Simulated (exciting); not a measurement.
The Mg K edge of atom 1 in MgF2 (Sellaite), space group P4_2/mnm, with 6 F at 1.98 Å (octahedral, site symmetry mmm), was computed at 2 levels: exchange and screened direct term (singlet BSE) and independent particles. Common settings: exciting, all-electron LAPW+lo, PBEsol, 3×3×5 shifted k points, 24 conduction bands, |G+q| up to 3 bohr⁻¹, full RPA screening with nempty = 49, Lorentzian half width 0.45 eV.

Energy from the Kohn–Sham onset, core level to the lowest empty state found on the meshes used; all runs on one relative scale:

```csv
E (eV),run 1,run 2
-4.5,0.02,0.01
-4.0,0.03,0.01
-3.5,0.03,0.01
-3.0,0.04,0.01
-2.5,0.06,0.01
-2.0,0.08,0.01
-1.5,0.12,0.01
-1.0,0.22,0.01
-0.5,0.45,0.01
0.0,0.69,0.02
0.5,0.85,0.02
1.0,1.01,0.03
1.5,1.00,0.04
2.0,0.91,0.05
2.5,0.91,0.06
3.0,0.85,0.09
3.5,0.73,0.12
4.0,0.62,0.15
4.5,0.66,0.18
5.0,0.85,0.27
5.5,0.88,0.34
6.0,0.88,0.30
6.5,0.86,0.31
7.0,0.77,0.31
7.5,0.69,0.29
8.0,0.57,0.31
8.5,0.42,0.36
9.0,0.32,0.43
9.5,0.30,0.50
10.0,0.30,0.73
10.5,0.27,1.16
11.0,0.24,1.27
11.5,0.28,1.00
12.0,0.30,0.78
12.5,0.25,0.70
13.0,0.21,0.71
13.5,0.21,0.78
14.0,0.24,0.79
14.5,0.23,0.72
15.0,0.19,0.56
15.5,0.17,0.52
16.0,0.16,0.61
16.5,0.14,0.52
17.0,0.14,0.52
17.5,0.13,0.52
18.0,0.13,0.45
18.5,0.14,0.39
19.0,0.18,0.36
```

**Question.** Which run is which, and why?

Run 1: exchange and screened direct term (singlet BSE); highest local maximum in the window at 1.2 eV. Run 2: independent particles; highest local maximum in the window at 10.8 eV. The attractive direct term pulls weight down: the curves pass 0.16 at -1.2 and 4.2 eV in the order of the runs. Fine structure above the first lines is partly noise of the 45-point mesh.

Measured cost of this study's runs, whether or not they are used above (exciting, PBEsol, LAPW, MgF2, 6 atoms, k-mesh 3×3×5), on shared hosts:

| run | empty bands | hardware | runs | wall time |
| --- | --- | --- | --- | --- |
| SCF | – | 4 MPI ranks of Arm Neoverse V1 | 2 | 62 to 69 s each |
| core-level BSE | 24 | 4 MPI ranks of Arm Neoverse V1 | 1 | 11 min |
| independent-particle core spectrum, from stored matrix elements | 24 | 4 threads of Arm Neoverse V1 | 1 | 1.5 s |

Each time is that of one step. Some steps read the files of earlier runs, which need not all be listed here.

[Banner, clock and machine lines of the logs are left out without a mark of their own.]

[Logs are printed without paths, hosts, clocks, repeated set-up lines and the standing remarks that a program may print on its own settings, such as how far it seeks lower states.]

[Hosts, paths, dates, database ids (printed as entryN), source tags and the programs' standing remarks are cut or masked in the printed files.]
